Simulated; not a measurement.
# RbFeF4: parallel and opposed starts, part 2 of 2

Does RbFeF4 prefer parallel or opposed moments?

Plane-wave spin-polarised DFT; first run at PBEsol with U = 4.5 eV on Fe d; each input names its own settings.

So far, largest site moment (μB): step 2 (run 1 (ferro +)) 4.00; step 3 (run 2 (antiferro q=(1/2,1/2,1/2) +−)) 3.94.

**4. Start 3: antiferro q=(0,0,1/2) +−**

Level of this step: PBEsol with U = 4.5 eV on Fe d; plane-wave spin-polarised DFT, collinear, default PAW files, self-consistent single point.

A self-consistent run from these starting moments shows which magnetic state they lead to.

The shells start from the occupation matrices of the lowest run so far, in the hope that the orders share one orbital state.

This order needs a doubled cell of 12 atoms.

This run holds the same structure in another cell (a 7.788 → 3.894 Å, b 5.507 → 3.894 Å, c 7.473 → 12.756 Å, α 68.4 → 90.0°, β 58.6 → 90.0°, γ 45.0 → 90.0°).

File input.yaml:

```yaml
crystal:
  lattice:
    - [3.894064785, 0.0, 0.0]
    - [0.0, 3.894064785, 0.0]
    - [0.0, 0.0, 12.75616868]
  atoms:
    - { symbol: Rb, position: [0.0, 0.0, 0.0] }
    - { symbol: Rb, position: [0.0, 0.0, 0.5] }
    - { symbol: Fe, position: [0.5, 0.5, 0.25], spin: 4.0 }
    - { symbol: Fe, position: [0.5, 0.5, 0.75], spin: -4.0 }
    - { symbol: F, position: [0.5, 0.5, 0.39797406] }
    - { symbol: F, position: [0.5, 0.5, 0.89797406] }
    - { symbol: F, position: [0.5, 0.5, 0.10202594] }
    - { symbol: F, position: [0.5, 0.5, 0.60202594] }
    - { symbol: F, position: [0.5, 0.0, 0.25] }
    - { symbol: F, position: [0.5, 0.0, 0.75] }
    - { symbol: F, position: [0.0, 0.5, 0.25] }
    - { symbol: F, position: [0.0, 0.5, 0.75] }
magnetization:
  spin_polarized: true
kpoints:
  mp_grid: { grid: [6, 6, 2] }
hamiltonian:
  xc: pbesol
  hubbard:
    occupation_matrices:
      a1_more:
        matrix:
          - [0.9905, 0.0, 0.0, 0.0, 0.0]
          - [0.0, 0.9963, 0.0, 0.0, 0.0]
          - [0.0, 0.0, 0.9963, 0.0, 0.0]
          - [0.0, 0.0, 0.0, 0.9896, 0.0]
          - [0.0, 0.0, 0.0, 0.0, 0.9962]
      a1_less:
        matrix:
          - [0.2856, 0.0, 0.0, 0.0, 0.0]
          - [0.0, 0.102, 0.0, 0.0, 0.0]
          - [0.0, 0.0, 0.102, 0.0, 0.0]
          - [0.0, 0.0, 0.0, 0.2272, 0.0]
          - [0.0, 0.0, 0.0, 0.0, 0.0783]
    sites:
      - { site: 2, l: d, u_eff: 4.5, starting_ns: [{ spin: up, occupation_matrix: a1_more }, { spin: down, occupation_matrix: a1_less }] }
      - { site: 3, l: d, u_eff: 4.5, starting_ns: [{ spin: up, occupation_matrix: a1_less }, { spin: down, occupation_matrix: a1_more }] }
    projectors: ortho-atomic
scf:
  occupations: { method: fermi_dirac, width: 0.1 }
  lower_state_search: "off"
checkpoint:
  write: ground.run
  compress: false
  write_wavefunctions: false
  write_every: 100000
```

The run is started by

```
dft run input.yaml --threads 4 --pin off --max-ram 8192MiB --backend cpu --events-out ev --progress --plain --runs-dir out
```

Numbers of over 12 decimals in the logs are rounded to 6 here.

Log:

```text
[...]
Crystal: 12 atoms, lattice volume = 193.431 Å³
Basis set: ecut = 420 eV, 3819 PW (Γ)
Bands: 69, of which v1, the nominal top of the filled ones, is band 53 counted from 1 (52 counted from 0)
Symmetry: 16 space group operations
[...]
k-points: 20 of 72
[...]
Starting moments: Σ|m| = 8 μB on 2 of 12 sites
[...]
Free energy (F): -21738.201479 eV
[...]
Internal energy: -21738.201467 eV  (E = F + TS)
E sigma→0 (E₀):  -21738.201473 eV
Entropy (-TS):   -0.000012 eV (-0.001 meV/atom)
Fermi energy:    4.207357 eV
[...]
--- Specified on-site occupations, and those of the state reported ---
  electrons in the specified blocks: 11.5280 specified, 11.4658 found
[...]
Occupation matrices written to <dir>
[key lines of the parts left out:]
SCF converged after 15 iterations
Magnetization: 0.0000 μB (53.0000 up, 53.0000 down)
```

Run time: 9.6 s. Hardware: 4 threads of Arm Neoverse V1, shared host; peak memory 0.86 GiB; 36 s of CPU time.

Site moment by atom:

```
atom  site moment (μB)
 Rb1              0.00
 Rb2              0.00
 Fe3              3.99
 Fe4             -3.99
  F5              0.12
  F6             -0.12
  F7              0.12
  F8             -0.12
  F9              0.14
 F10             -0.14
 F11              0.14
 F12             -0.14
```

The run ends antiferromagnetic, with moments up to 3.99 μB, 0.335 meV an atom below the first run in free energy.

**5. Order 4, typed as antiferro q=(0,1/2,0) +−**

A self-consistent run from these starting moments shows which magnetic state they lead to.

The shells start from the occupation matrices of the lowest run so far, in the hope that the orders share one orbital state.

This order needs a doubled cell of 12 atoms.

This run holds the same structure in another cell (b 3.894 → 7.788 Å, c 12.756 → 6.378 Å).

input.yaml, the sections that differ from step 4:

```yaml
crystal:
  lattice:
    - [3.894064785, 0.0, 0.0]
    - [0.0, 7.78812957, 0.0]
    - [0.0, 0.0, 6.37808434]
  atoms:
    - { symbol: Rb, position: [0.0, 0.0, 0.0] }
    - { symbol: Rb, position: [0.0, 0.5, 0.0] }
    - { symbol: Fe, position: [0.5, 0.25, 0.5], spin: 4.0 }
    - { symbol: Fe, position: [0.5, 0.75, 0.5], spin: -4.0 }
    - { symbol: F, position: [0.5, 0.25, 0.79594812] }
    - { symbol: F, position: [0.5, 0.75, 0.79594812] }
    - { symbol: F, position: [0.5, 0.25, 0.20405188] }
    - { symbol: F, position: [0.5, 0.75, 0.20405188] }
    - { symbol: F, position: [0.5, 0.0, 0.5] }
    - { symbol: F, position: [0.5, 0.5, 0.5] }
    - { symbol: F, position: [0.0, 0.25, 0.5] }
    - { symbol: F, position: [0.0, 0.75, 0.5] }
kpoints:
  mp_grid: { grid: [6, 3, 4] }
# magnetization, hamiltonian, scf, checkpoint: as in step 4
```

Log:

```text
[...]
Crystal: 12 atoms, lattice volume = 193.431 Å³
Basis set: ecut = 420 eV, 3783 PW (Γ)
Bands: 69, of which v1, the nominal top of the filled ones, is band 53 counted from 1 (52 counted from 0)
Symmetry: 8 space group operations
[...]
k-points: 24 of 72
[...]
Starting moments: Σ|m| = 8 μB on 2 of 12 sites
[...]
Free energy (F): -21738.338794 eV
[...]
Internal energy: -21738.338786 eV  (E = F + TS)
E sigma→0 (E₀):  -21738.338790 eV
Entropy (-TS):   -0.000008 eV (-0.001 meV/atom)
Fermi energy:    4.341879 eV
[...]
--- Specified on-site occupations, and those of the state reported ---
  electrons in the specified blocks: 11.5280 specified, 11.4964 found
[...]
Occupation matrices written to <dir>
[key lines of the parts left out:]
SCF converged after 17 iterations
Magnetization: 0.0000 μB (53.0000 up, 53.0000 down)
```

Run time: 13 s. Hardware: 4 threads; peak memory 0.98 GiB; 50 s of CPU time.

The run ends antiferromagnetic, with moments up to 3.97 μB, 11.8 meV an atom below the first run in free energy.

**6. Start 5: ferro +**

The same order again, its shells started from the orbital state of the lowest run.

File input.yaml:

```yaml
crystal:
  lattice:
    - [3.894064785, 0.0, 0.0]
    - [0.0, 3.894064785, 0.0]
    - [0.0, 0.0, 6.37808434]
  atoms:
    - { symbol: Rb, position: [0.0, 0.0, 0.0] }
    - { symbol: Fe, position: [0.5, 0.5, 0.5], spin: 4.0 }
    - { symbol: F, position: [0.5, 0.5, 0.79594812] }
    - { symbol: F, position: [0.5, 0.5, 0.20405188] }
    - { symbol: F, position: [0.5, 0.0, 0.5] }
    - { symbol: F, position: [0.0, 0.5, 0.5] }
magnetization:
  spin_polarized: true
kpoints:
  mp_grid: { grid: [6, 6, 4] }
hamiltonian:
  xc: pbesol
  hubbard:
    occupation_matrices:
      a1_more:
        matrix:
          - [0.9905, 0.0, 0.0, 0.0, 0.0]
          - [0.0, 0.9963, 0.0, 0.0, 0.0]
          - [0.0, 0.0, 0.9963, 0.0, 0.0]
          - [0.0, 0.0, 0.0, 0.9896, 0.0]
          - [0.0, 0.0, 0.0, 0.0, 0.9962]
      a1_less:
        matrix:
          - [0.2856, 0.0, 0.0, 0.0, 0.0]
          - [0.0, 0.102, 0.0, 0.0, 0.0]
          - [0.0, 0.0, 0.102, 0.0, 0.0]
          - [0.0, 0.0, 0.0, 0.2272, 0.0]
          - [0.0, 0.0, 0.0, 0.0, 0.0783]
    sites:
      - { site: 1, l: d, u_eff: 4.5, starting_ns: [{ spin: up, occupation_matrix: a1_more }, { spin: down, occupation_matrix: a1_less }] }
    projectors: ortho-atomic
scf:
  occupations: { method: fermi_dirac, width: 0.1 }
  lower_state_search: "off"
checkpoint:
  write: ground.run
  compress: false
  write_wavefunctions: false
  write_every: 100000
```

Log:

```text
[...]
Crystal: 6 atoms, lattice volume = 96.716 Å³
Basis set: ecut = 420 eV, 1893 PW (Γ)
Bands: 35, of which v1, the nominal top of the filled ones, is band 27 counted from 1 (26 counted from 0)
Symmetry: 16 space group operations
[...]
k-points: 30 of 144
[...]
Starting moments: Σ|m| = 4 μB on 1 of 6 sites
[...]
Free energy (F): -10869.098729 eV
[...]
Internal energy: -10869.098718 eV  (E = F + TS)
E sigma→0 (E₀):  -10869.098723 eV
Entropy (-TS):   -0.000011 eV (-0.002 meV/atom)
Fermi energy:    4.273858 eV
[...]
--- Specified on-site occupations, and those of the state reported ---
  electrons in the specified blocks: 5.7640 specified, 5.7322 found
[...]
Occupation matrices written to <dir>
[key lines of the parts left out:]
SCF converged after 14 iterations
Magnetization: 5.0000 μB (29.0000 up, 24.0000 down)
```

Wall time 5.4 s (4 threads); peak memory 0.5 GiB; 20 s of CPU time.

The run ends ferromagnetic, with moments up to 4.00 μB.

It ends on the same state as the earlier run of this order.

**7. Ranking**

Lowest of the starts tried; no proof of the ground state. Ranking, by row:

```
                 typed order        final state  order kept  energy over the lowest (meV an atom)  energy (meV a magnetic atom)  largest moment (μB)  net moment (μB a cell)  atoms
antiferro q=(1/2,1/2,1/2) +-  antiferromagnetic         yes                                     0                             0                3.938                       0     12
    antiferro q=(0,1/2,0) +-  antiferromagnetic         yes                                 11.42                         68.51                3.966                       0     12
    antiferro q=(0,0,1/2) +-  antiferromagnetic         yes                                 22.86                         137.2                3.994                       0     12
                     ferro +      ferromagnetic         yes                                  23.2                         139.2                3.995                       5      6
```

**8. Against a Heisenberg model**

Couplings from a run on the lowest state (constrained moments), the nearest shells, then any above a tenth of the largest J:

```
 pair  distance (Å)  mean J (meV)  range within the shell (meV)
Fe–Fe          3.89         -14.9                             0
Fe–Fe          5.51        -0.103                             0
Fe–Fe          6.38        -0.351                             0
Fe–Fe          7.47        0.0096                             0
Fe–Fe          7.79         0.489                             0
Fe–Fe          8.43       -2.3e-4                             0
Fe–Fe          8.71       -3.3e-4                             0
Fe–Fe         10.07       -0.0012                             0
```

With E = −Σ J e·e over ordered pairs, summed pair by pair out to 11.01 Å, the orders cost (meV a magnetic atom):

```
                 typed order  self-consistent  from the couplings
antiferro q=(1/2,1/2,1/2) +-              0.0                 0.0
    antiferro q=(0,1/2,0) +-             68.5                60.1
    antiferro q=(0,0,1/2) +-            137.2               119.0
                     ferro +            139.2               120.2
```

**9. What came out**

```yaml
lowest_state_found: antiferromagnetic (typed antiferro q=(1/2,1/2,1/2) +−)
largest_site_moment_in_that_state: 3.94 μB
net_moment_a_cell_in_that_state: 0 μB
next_state: antiferromagnetic, 68.5 meV a magnetic atom higher
```

**Reading.** Of the runs that finished, the antiferromagnetic state from the start «antiferro q=(1/2,1/2,1/2) +−» lies lowest, with moments up to 3.94 μB, 69 meV a magnetic atom below the next, another antiferromagnetic state. The moments on Fe change by no more than 2 % between the orders, so they keep their size. The couplings rank the orders as the self-consistent runs do; the largest miss is 18.9 meV, on an order at 139 meV.

What this leaves open: The k meshes of the cells are not all equivalent, which blurs small differences. Only 4 distinct collinear end states were compared; further patterns, canted and longer-period orders are not in the ranking. The cell is a computed entry of a database, at its computed volume; whether it is the phase that this substance takes at low temperature was not checked, so the results belong to this structure alone. The program's own search for lower states was off in the run that this rests on.

[Logs and program files are shortened in this print: banners, set-up blocks, solver, clock and traceback lines can be left out without a mark of their own.]

[Logs are printed without paths, hosts, clocks, repeated set-up lines and the standing remarks that a program may print on its own settings, such as how far it seeks lower states.]

[Hosts, paths, dates, database ids (printed as entryN), source tags and the programs' standing remarks are cut or masked in the printed files.]

[Where a cell is said to come from a database of computed structures, the database is the Materials Project.]
